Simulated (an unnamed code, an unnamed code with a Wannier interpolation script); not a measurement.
# From a coarse GW mesh to bands everywhere: PNO (Cc)

Wanted: quasiparticle gap and band widths of PNO (Cc) over the whole zone.

Calculated with the unnamed code; LDA, Wannier functions and G0W0, plane waves, PAW.

Most raw output is cut from this account.

**1. The structure**

The structure is monoclinic, space group Cc (No. 9). The conventional cell has a = 6.556 Å, b = 6.572 Å, c = 4.620 Å, α = 90.00°, β = 130.96°, γ = 90.00°. P has 2 N at 1.55 Å and 2 O at 1.60 Å nearest. N has 2 P at 1.55 Å nearest. O has 2 P at 1.60 Å nearest. Farther neighbours and most contacts between anions are not listed.

The cell and positions are those that the Materials Project relaxed with its own functionals (PBE, PBE+U or r2SCAN), kept fixed. At the settings of the band run the largest force is still 0.10 eV/Å. The default PAW set here is soft_2. Its files were made with PBE.

**2. LDA bands**

The cheap functional maps the bands first; the places of the edges decide which points the dearer methods must see.

This step: DFT, LDA, plane waves, PAW.

Input file input.yaml:

```yaml
crystal:
  lattice:
    - [3.278002254, -3.2861133804, 0.0]
    - [3.278002254, 3.2861133804, 0.0]
    - [-3.0285518603, 0.0, 3.4888659548]
  atoms:
    - { symbol: P, position: [0.7304096, 0.01031392, 0.00016709] }
    - { symbol: P, position: [0.01031392, 0.7304096, 0.50016709] }
    - { symbol: "N", position: [0.74286473, 0.38254462, 0.24963269] }
    - { symbol: "N", position: [0.38254462, 0.74286473, 0.74963269] }
    - { symbol: O, position: [0.88308961, 0.00077752, 0.75020022] }
    - { symbol: O, position: [0.00077752, 0.88308961, 0.25020022] }
kpoints:
  mp_grid: { grid: [4, 4, 4] }
  band_path:
    path:
      - [[0.0, 0.0, 0.0], [0.0, 0.0, -0.5], [-0.28073587, 0.28073587, -0.5]]
      - [[0.28073587, 0.71926413, -0.5], [0.5, 0.5, -0.5], [0.0, 0.0, 0.0], [-0.5, 0.5, 0.0]]
      - [[0.0, 0.5, -0.5], [0.0, 0.0, 0.0], [0.0, 0.5, 0.0]]
    npoints: 10
hamiltonian:
  xc: lda
scf:
  occupations: { method: fermi_dirac, width: 0.02 }
  n_extra_bands: 39
output:
  eigenvalues: true
  forces: true
  stress: true
  fatbands: true
  write_density: true
  write_potential: true
  elf: true
  volumetric_format: npy
```

The run is started by

```sh
dft run input.yaml --threads 8 --pin off --max-ram 14745MiB --backend cpu --events-out ev --progress --plain --runs-dir out
```

Run time: 11 s. Hardware: 8 threads of Arm Neoverse N1, shared host; peak memory 0.57 GiB.

Numbers from this step:

| Quantity | Value |
| --- | --- |
| pressure | -0.1231 GPa |
| filled bands | 16 |
| gap | 5.019 eV |
| valence top at | Y |
| conduction bottom at | Γ |
| least direct gap | 5.555 eV |

The gap is indirect, with the least direct gap 0.54 eV higher.

The electronic bands at the labelled points (eV, zero at the top of the highest nominally filled band):

```csv
point,band 13,band 14,band 15,band 16,band 17,band 18,band 19,band 20
Γ,-1.94,-1.83,-0.58,-0.54,5.02,5.45,7.50,8.26
halfway,-2.12,-1.89,-0.80,-0.70,5.85,6.65,7.26,8.13
A,-2.09,-2.09,-0.87,-0.87,7.01,7.01,8.22,8.22
halfway,-1.92,-1.92,-0.92,-0.92,6.78,6.78,8.20,8.20
I2,-1.58,-1.58,-0.99,-0.99,6.50,6.50,7.97,7.97
jump to I,-1.58,-1.58,-0.99,-0.99,6.50,6.50,7.97,7.97
halfway,-1.42,-1.42,-0.97,-0.97,6.44,6.44,7.75,7.75
M2,-1.38,-1.38,-0.93,-0.93,6.43,6.43,7.68,7.68
halfway,-1.90,-1.64,-0.69,-0.66,5.65,6.30,7.04,8.19
Γ,-1.94,-1.83,-0.58,-0.54,5.02,5.45,7.50,8.26
halfway,-2.48,-1.90,-0.60,-0.28,5.39,6.60,7.26,7.87
Y,-2.44,-2.10,-0.59,0.00,5.75,7.00,7.35,8.37
jump to L2,-2.69,-1.39,-0.78,-0.20,5.72,6.89,7.71,8.57
halfway,-2.39,-1.62,-0.69,-0.36,5.38,6.49,7.25,8.06
Γ,-1.94,-1.83,-0.58,-0.54,5.02,5.45,7.50,8.26
halfway,-2.06,-1.78,-0.85,-0.65,5.60,6.19,6.96,8.17
V2,-1.91,-1.74,-1.19,-0.90,6.31,6.71,7.56,8.03
```

ELF in the ab plane of the conventional cell at fractional z = 0.250, with atoms of N and O within 0.2 Å of it. It is the smooth field of the valence electrons, not physical close to the nuclei.

Ten even steps from '0' (0.00) to '9' (0.85), each cell a mean:
```
887410012100000026
564100000000000124
542100000000001466
962100000000124789
983100002332247866
884000037886458832
994000169988747977
983000169748845899
740000048868732468
100000026887410012
000000124564100000
000001466542100000
000124789962100000
332247866983100002
886458832884000037
988747977994000169
748845899983000169
868732468740000048
```
Columns run along a (6.6 Å), rows up along b (6.6 Å), edges of the conventional cell, whose origin can differ from the input's. Atoms in or near the plane, at fractional coordinates: N at (0.94, 0.68), N at (0.44, 0.18), O at (0.56, 0.56), O at (0.06, 0.06).

Electrostatic potential energy in the ab plane of the conventional cell at fractional z = 0.250, with atoms of N and O within 0.2 Å of it. With pseudopotentials it is smooth inside the atoms' cores, unlike the true potential.

Ten even steps from '_' (-46 eV) to '@' (11 eV), each cell a mean:
```
++++##%%@@@@@@@@@@@@@@@@@@@@@@@@%%%%
**##%%@@@@@@@@@@@@@@@@@@@@@@@@@@%%##
**##%%@@@@@@@@@@@@@@@@@@@@@@@@@@%%##
##%%%%@@@@@@@@@@@@@@@@@@@@@@@@%%##**
++%%@@@@@@@@@@@@@@@@@@@@%%%%%%**....
--%%@@@@@@@@@@@@@@%%%%%%######--____
++@@@@@@@@@@@@@@%%==::==##**##++....
@@@@@@@@@@@@@@@@**..__::######%%####
@@@@@@@@@@@@@@@@**..__--##%%%%@@@@@@
@@@@@@@@@@@@@@%%%%++++##%%@@@@@@@@@@
@@@@@@@@@@@@@@%%##**##%%@@@@@@@@@@@@
@@@@@@@@@@@@@@%%##**##%%@@@@@@@@@@@@
@@@@@@@@@@@@%%##**##%%%%@@@@@@@@@@@@
@@@@@@%%%%%%**....++%%@@@@@@@@@@@@@@
%%%%%%######--____--%%@@@@@@@@@@@@@@
==::==##**##++....++@@@@@@@@@@@@@@%%
..__::######%%####@@@@@@@@@@@@@@@@**
..__--##%%%%@@@@@@@@@@@@@@@@@@@@@@**
```
Columns run along a (6.6 Å; values clipped at the 3rd and 97th percentile), rows up along b (6.6 Å), edges of the conventional cell, whose origin can differ from the input's. Atoms in or near the plane, at fractional coordinates: N at (0.94, 0.68), N at (0.44, 0.18), O at (0.56, 0.56), O at (0.06, 0.06).

**3. Wannier functions (N:2p O:2p P:3s P:3p) on 8×8×8**

Localised functions give a small Hamiltonian that interpolates between mesh points at no cost.

This step: maximally localised Wannier functions, LDA, plane waves, PAW.

input.yaml, the sections that differ from step 2:

```yaml
kpoints:
  mp_grid: { grid: [4, 4, 4] }
scf:
  occupations: { method: fixed }
  n_extra_bands: 39
output:
  wannier:
    kmesh: [8, 8, 8]
    projections:
      - { species: "N", l: p, shell: 2 }
      - { species: O, l: p, shell: 2 }
      - { species: P, l: s, shell: 3 }
      - { species: P, l: p, shell: 3 }
    minimise: true
    write_hr: true
    seedname: w
    conv_tol: 1.0e-07
    max_iter: 4000
    disentanglement:
      window: [-1.5, 19.15]
      frozen_window: [-1.5, 12.02]
      conv_tol: 1.0e-08
# crystal, hamiltonian: as in step 2
```

It took 31 s on 8 threads; peak memory 1.1 GiB.

w.win, one line in 2:

```text
! dft wannier90 interface
! states of the run's bands (counted from 1): 1-30
num_wann  = 20
conv_tol = 1e-7
dis_win_min = -1.5
dis_froz_min = -1.5
dis_num_iter = 10000
guiding_centres = true

Ang
              3.278002254             3.2861133804                      0.0
end unit_cell_cart
begin atoms_frac
P                 0.01031392                0.7304096               0.50016709
N                 0.38254462               0.74286473               0.74963269
O                 0.00077752               0.88308961               0.25020022
```

This step gave:

| Property | Result |
| --- | --- |
| gauge-invariant spread | 35.79 Å² |
| diagonal spread | 0.1918 Å² |
| off-diagonal spread | 6.007 Å² |
| total spread | 41.99 Å² |
| least projectability | 2.96e-6 |
| localisation steps | 42 |
| disentanglement steps | 1251 |
| r.m.s. interpolation error | 3.21e-4 eV |
| r.m.s. error near the gap | 4.06e-4 eV |

Near the gap the model misses directly solved bands by 0.4 meV r.m.s. and by 3 meV at most in the window tested. This tests the starting bands, not the corrections carried with them.

Wannier functions, by row:

```csv
function,x (Å),y (Å),z (Å),spread (Å²),nearest atom,distance (Å)
1,2.982,-1.217,0.844,1.098,N3,0.065
2,1.485,-1.138,0.392,4.874,N3,1.526
3,2.87,-1.088,0.928,1.146,N3,0.128
4,1.467,1.217,2.588,1.098,N4,0.065
5,-0.03,1.138,2.136,4.874,N4,1.526
6,1.356,1.088,2.672,1.146,N4,0.128
7,0.628,-2.896,2.604,1.165,O5,0.014
8,0.562,-2.977,2.608,1.107,O5,0.1
9,1.507,-0.985,2.486,3.637,O5,2.112
10,2.142,2.896,0.859,1.165,O6,0.014
11,2.077,2.977,0.864,1.107,O6,0.1
12,3.021,0.985,0.741,3.637,O6,2.112
13,1.908,-2.236,0.454,1.948,P1,0.702
14,0.394,2.236,2.199,1.948,P2,0.702
15,2.697,-1.879,-0.499,1.944,P1,0.748
16,2.986,-2.585,0.427,1.995,P1,0.736
17,2.249,-2.882,-0.396,2.083,P1,0.674
18,1.182,1.879,1.245,1.944,P2,0.748
19,1.472,2.585,2.172,1.995,P2,0.736
20,0.735,2.882,1.349,2.083,P2,0.674
```

Frozen up to 8.02 eV; above it the model need not follow the bands. Electronic bands along the path, in eV, zero at the valence-band top:

```csv
point,band 13,band 14,band 15,band 16,band 17,band 18,band 19,band 20
Γ,-1.94,-1.83,-0.58,-0.54,5.02,5.45,7.50,8.26
halfway,-2.12,-1.89,-0.80,-0.70,5.85,6.65,7.26,8.13
A,-2.09,-2.09,-0.87,-0.87,7.01,7.01,8.23,8.23
halfway,-1.92,-1.92,-0.92,-0.92,6.78,6.78,8.20,8.20
I2,-1.58,-1.58,-0.99,-0.99,6.50,6.50,7.97,7.97
jump to I,-1.58,-1.58,-0.99,-0.99,6.50,6.50,7.97,7.97
halfway,-1.42,-1.42,-0.97,-0.97,6.44,6.44,7.75,7.75
M2,-1.38,-1.38,-0.93,-0.93,6.43,6.43,7.68,7.68
halfway,-1.90,-1.64,-0.69,-0.66,5.65,6.30,7.04,8.19
Γ,-1.94,-1.83,-0.58,-0.54,5.02,5.45,7.50,8.26
halfway,-2.48,-1.90,-0.60,-0.28,5.39,6.60,7.26,7.87
Y,-2.44,-2.10,-0.59,0.00,5.75,7.00,7.35,8.37
jump to L2,-2.69,-1.39,-0.78,-0.20,5.72,6.89,7.71,8.58
halfway,-2.39,-1.62,-0.69,-0.36,5.38,6.49,7.25,8.06
Γ,-1.94,-1.83,-0.58,-0.54,5.02,5.45,7.50,8.26
halfway,-2.06,-1.78,-0.85,-0.65,5.60,6.19,6.96,8.17
V2,-1.91,-1.74,-1.19,-0.90,6.31,6.71,7.56,8.03
```

The same for Kohn-Sham, solved directly:

```csv
point,band 13,band 14,band 15,band 16,band 17,band 18,band 19,band 20
Γ,-1.94,-1.83,-0.58,-0.54,5.02,5.45,7.50,8.26
A,-2.09,-2.09,-0.87,-0.87,7.01,7.01,8.22,8.22
I2,-1.58,-1.58,-0.99,-0.99,6.50,6.50,7.97,7.97
I,-1.58,-1.58,-0.99,-0.99,6.50,6.50,7.97,7.97
M2,-1.38,-1.38,-0.93,-0.93,6.43,6.43,7.68,7.68
Γ,-1.94,-1.83,-0.58,-0.54,5.02,5.45,7.50,8.26
Y,-2.44,-2.10,-0.59,0.00,5.75,7.00,7.35,8.37
L2,-2.69,-1.39,-0.78,-0.20,5.72,6.89,7.71,8.57
Γ,-1.94,-1.83,-0.58,-0.54,5.02,5.45,7.50,8.26
V2,-1.91,-1.74,-1.19,-0.90,6.31,6.71,7.56,8.03
```

**4. G0W0 at every point of the mesh: 4×4×4 mesh, 224 empty bands, screening to 120 eV**

G0W0 replaces the xc potential by the self-energy, built once from these orbitals. Only a window of levels is corrected, while the sums run over the empty bands that the input names.

This step: G0W0 on LDA, plane waves, PAW.

input.yaml, the sections that differ from step 3:

```yaml
scf:
  occupations: { method: fixed }
gw:
  n_empty_bands: 224
  ecut_chi: 120.0
  qp_bands: [v8, c4]
  screening: { model: contour_deformation }
# crystal, kpoints, hamiltonian: as in step 3
# output: removed
```

Elapsed: 5.5 min, on 8 threads; peak memory 1.7 GiB; 40 min of CPU time.

Numbers from this step:

```
bands summed                                 : 240
RPA ε∞ on this mesh (eigenvalues)            : 2.767, 3.020, 3.400
plane waves in the screening matrix          : 221
q-points in the mesh                         : 64
G0W0 gap on the mesh                         : 7.482 eV
k of the valence top                         : -0.5, -0.5, 0
k of the conduction bottom                   : 0, 0, 0
starting gap on the mesh                     : 5.019 eV
Z at the valence top                         : 0.7914
Z at the conduction bottom                   : 0.8317
least direct G0W0 gap on the computed points : 8.109 eV
```

The gap on the mesh goes from 5.02 eV to 7.48 eV, a correction of +2.46 eV. Between the two edge states, bare exchange in place of the xc potential would open the gap by 9.83 eV, and correlation takes back 7.36 eV.

**5. Interpolating the corrections**

A script adds the corrections, carried to the Wannier functions and back, to the LDA levels, along the path and on a 13×13×13 mesh.

```
G0W0 gap over the zone     : 7.482 eV
valence top at             : Y
conduction bottom at       : Γ
starting gap over the zone : 5.019 eV
least direct G0W0 gap      : 8.109 eV
G0W0 gap on the mesh       : 7.482 eV
valence width, start       : 5.368 eV
valence width, G0W0        : 5.795 eV
gap by a rigid shift       : 7.482 eV
```

Levels solved directly plus the interpolated quasiparticle correction. Limits: finite bands, cutoff and mesh. Quasiparticle bands along the path, in eV, zero at the valence-band top of each set:

```csv
point,band 13,band 14,band 15,band 16,band 17,band 18
Γ,-2.08,-1.96,-0.65,-0.63,7.48,7.75
halfway,-2.30,-2.06,-0.87,-0.79,8.38,9.13
A,-2.30,-2.30,-0.93,-0.93,9.60,9.60
halfway,-2.11,-2.11,-0.99,-0.99,9.41,9.41
I2,-1.74,-1.74,-1.07,-1.07,9.17,9.17
jump to I,-1.74,-1.74,-1.07,-1.07,9.17,9.17
halfway,-1.56,-1.56,-1.04,-1.04,9.15,9.15
M2,-1.52,-1.52,-1.01,-1.01,9.19,9.19
halfway,-2.06,-1.77,-0.79,-0.72,8.21,9.15
Γ,-2.08,-1.96,-0.65,-0.63,7.48,7.75
halfway,-2.66,-2.07,-0.67,-0.32,7.98,9.23
Y,-2.65,-2.26,-0.65,0.00,8.45,9.62
jump to L2,-2.93,-1.46,-0.88,-0.21,8.30,9.52
halfway,-2.59,-1.73,-0.78,-0.40,7.91,9.01
Γ,-2.08,-1.96,-0.65,-0.63,7.48,7.75
halfway,-2.22,-1.93,-0.94,-0.73,8.17,8.75
V2,-2.11,-1.90,-1.27,-0.99,8.93,9.55
```

The same for LDA:

```csv
point,band 13,band 14,band 15,band 16,band 17,band 18
Γ,-1.94,-1.83,-0.58,-0.54,5.02,5.45
A,-2.09,-2.09,-0.87,-0.87,7.01,7.01
I2,-1.58,-1.58,-0.99,-0.99,6.50,6.50
I,-1.58,-1.58,-0.99,-0.99,6.50,6.50
M2,-1.38,-1.38,-0.93,-0.93,6.43,6.43
Γ,-1.94,-1.83,-0.58,-0.54,5.02,5.45
Y,-2.44,-2.10,-0.59,0.00,5.75,7.00
L2,-2.69,-1.39,-0.78,-0.20,5.72,6.89
Γ,-1.94,-1.83,-0.58,-0.54,5.02,5.45
V2,-1.91,-1.74,-1.19,-0.90,6.31,6.71
```

Corrections by starting level (eV, on the run's own energy scale, so only their differences matter):

```csv
start,correction
-5.34,−1.40
-4.87,−1.38
-4.43,−1.32
-4.01,−1.31
-3.65,−1.23
-2.69,−1.22
-2.09,−1.19
-1.65,−1.14
-0.93,−1.05
-0.65,−1.06
-0.28,−1.02
5.02,+1.49
6.11,+1.66
6.71,+1.87
7.40,+1.69
7.87,+1.78
8.36,+1.72
```

**6. Results**

```
LDA gap                             : 5.02 eV
G0W0 gap over the zone              : 7.48 eV, indirect
least direct G0W0 gap, in the model : 8.11 eV
GW settings                         : 4×4×4 mesh, 224 empty bands, screening to 120 eV
known limits                        : not at the basis limit
```

In words: The Wannier model follows the LDA bands to under 1 meV r.m.s. near the gap. The G0W0 gap over the zone is 7.48 eV, indirect, from Y to Γ; on the mesh alone it is 7.48 eV, nearly the same. The valence width in the model goes from 5.37 eV to 5.79 eV. Bands and cutoff are finite, so the gap is not at the basis limit. The miss can reach some tenths of an eV and take either sign; the mesh is an error of its own. Above the frozen window of the model the interpolated levels need not meet the computed ones, even at points of the mesh.

[Paths, hosts, dates, memory and timing lines, banners, echoed tables and standing remarks are left out of the program output.]

[Logs are printed without paths, hosts, clocks, repeated set-up lines and the standing remarks that a program may print on its own settings, such as how far it seeks lower states.]

[Runs of the session that timed out or met a known fault of the program may be left out.]

[Hosts, paths, dates, database ids (printed as entryN), source tags and the programs' standing remarks are cut or masked in the printed files.]
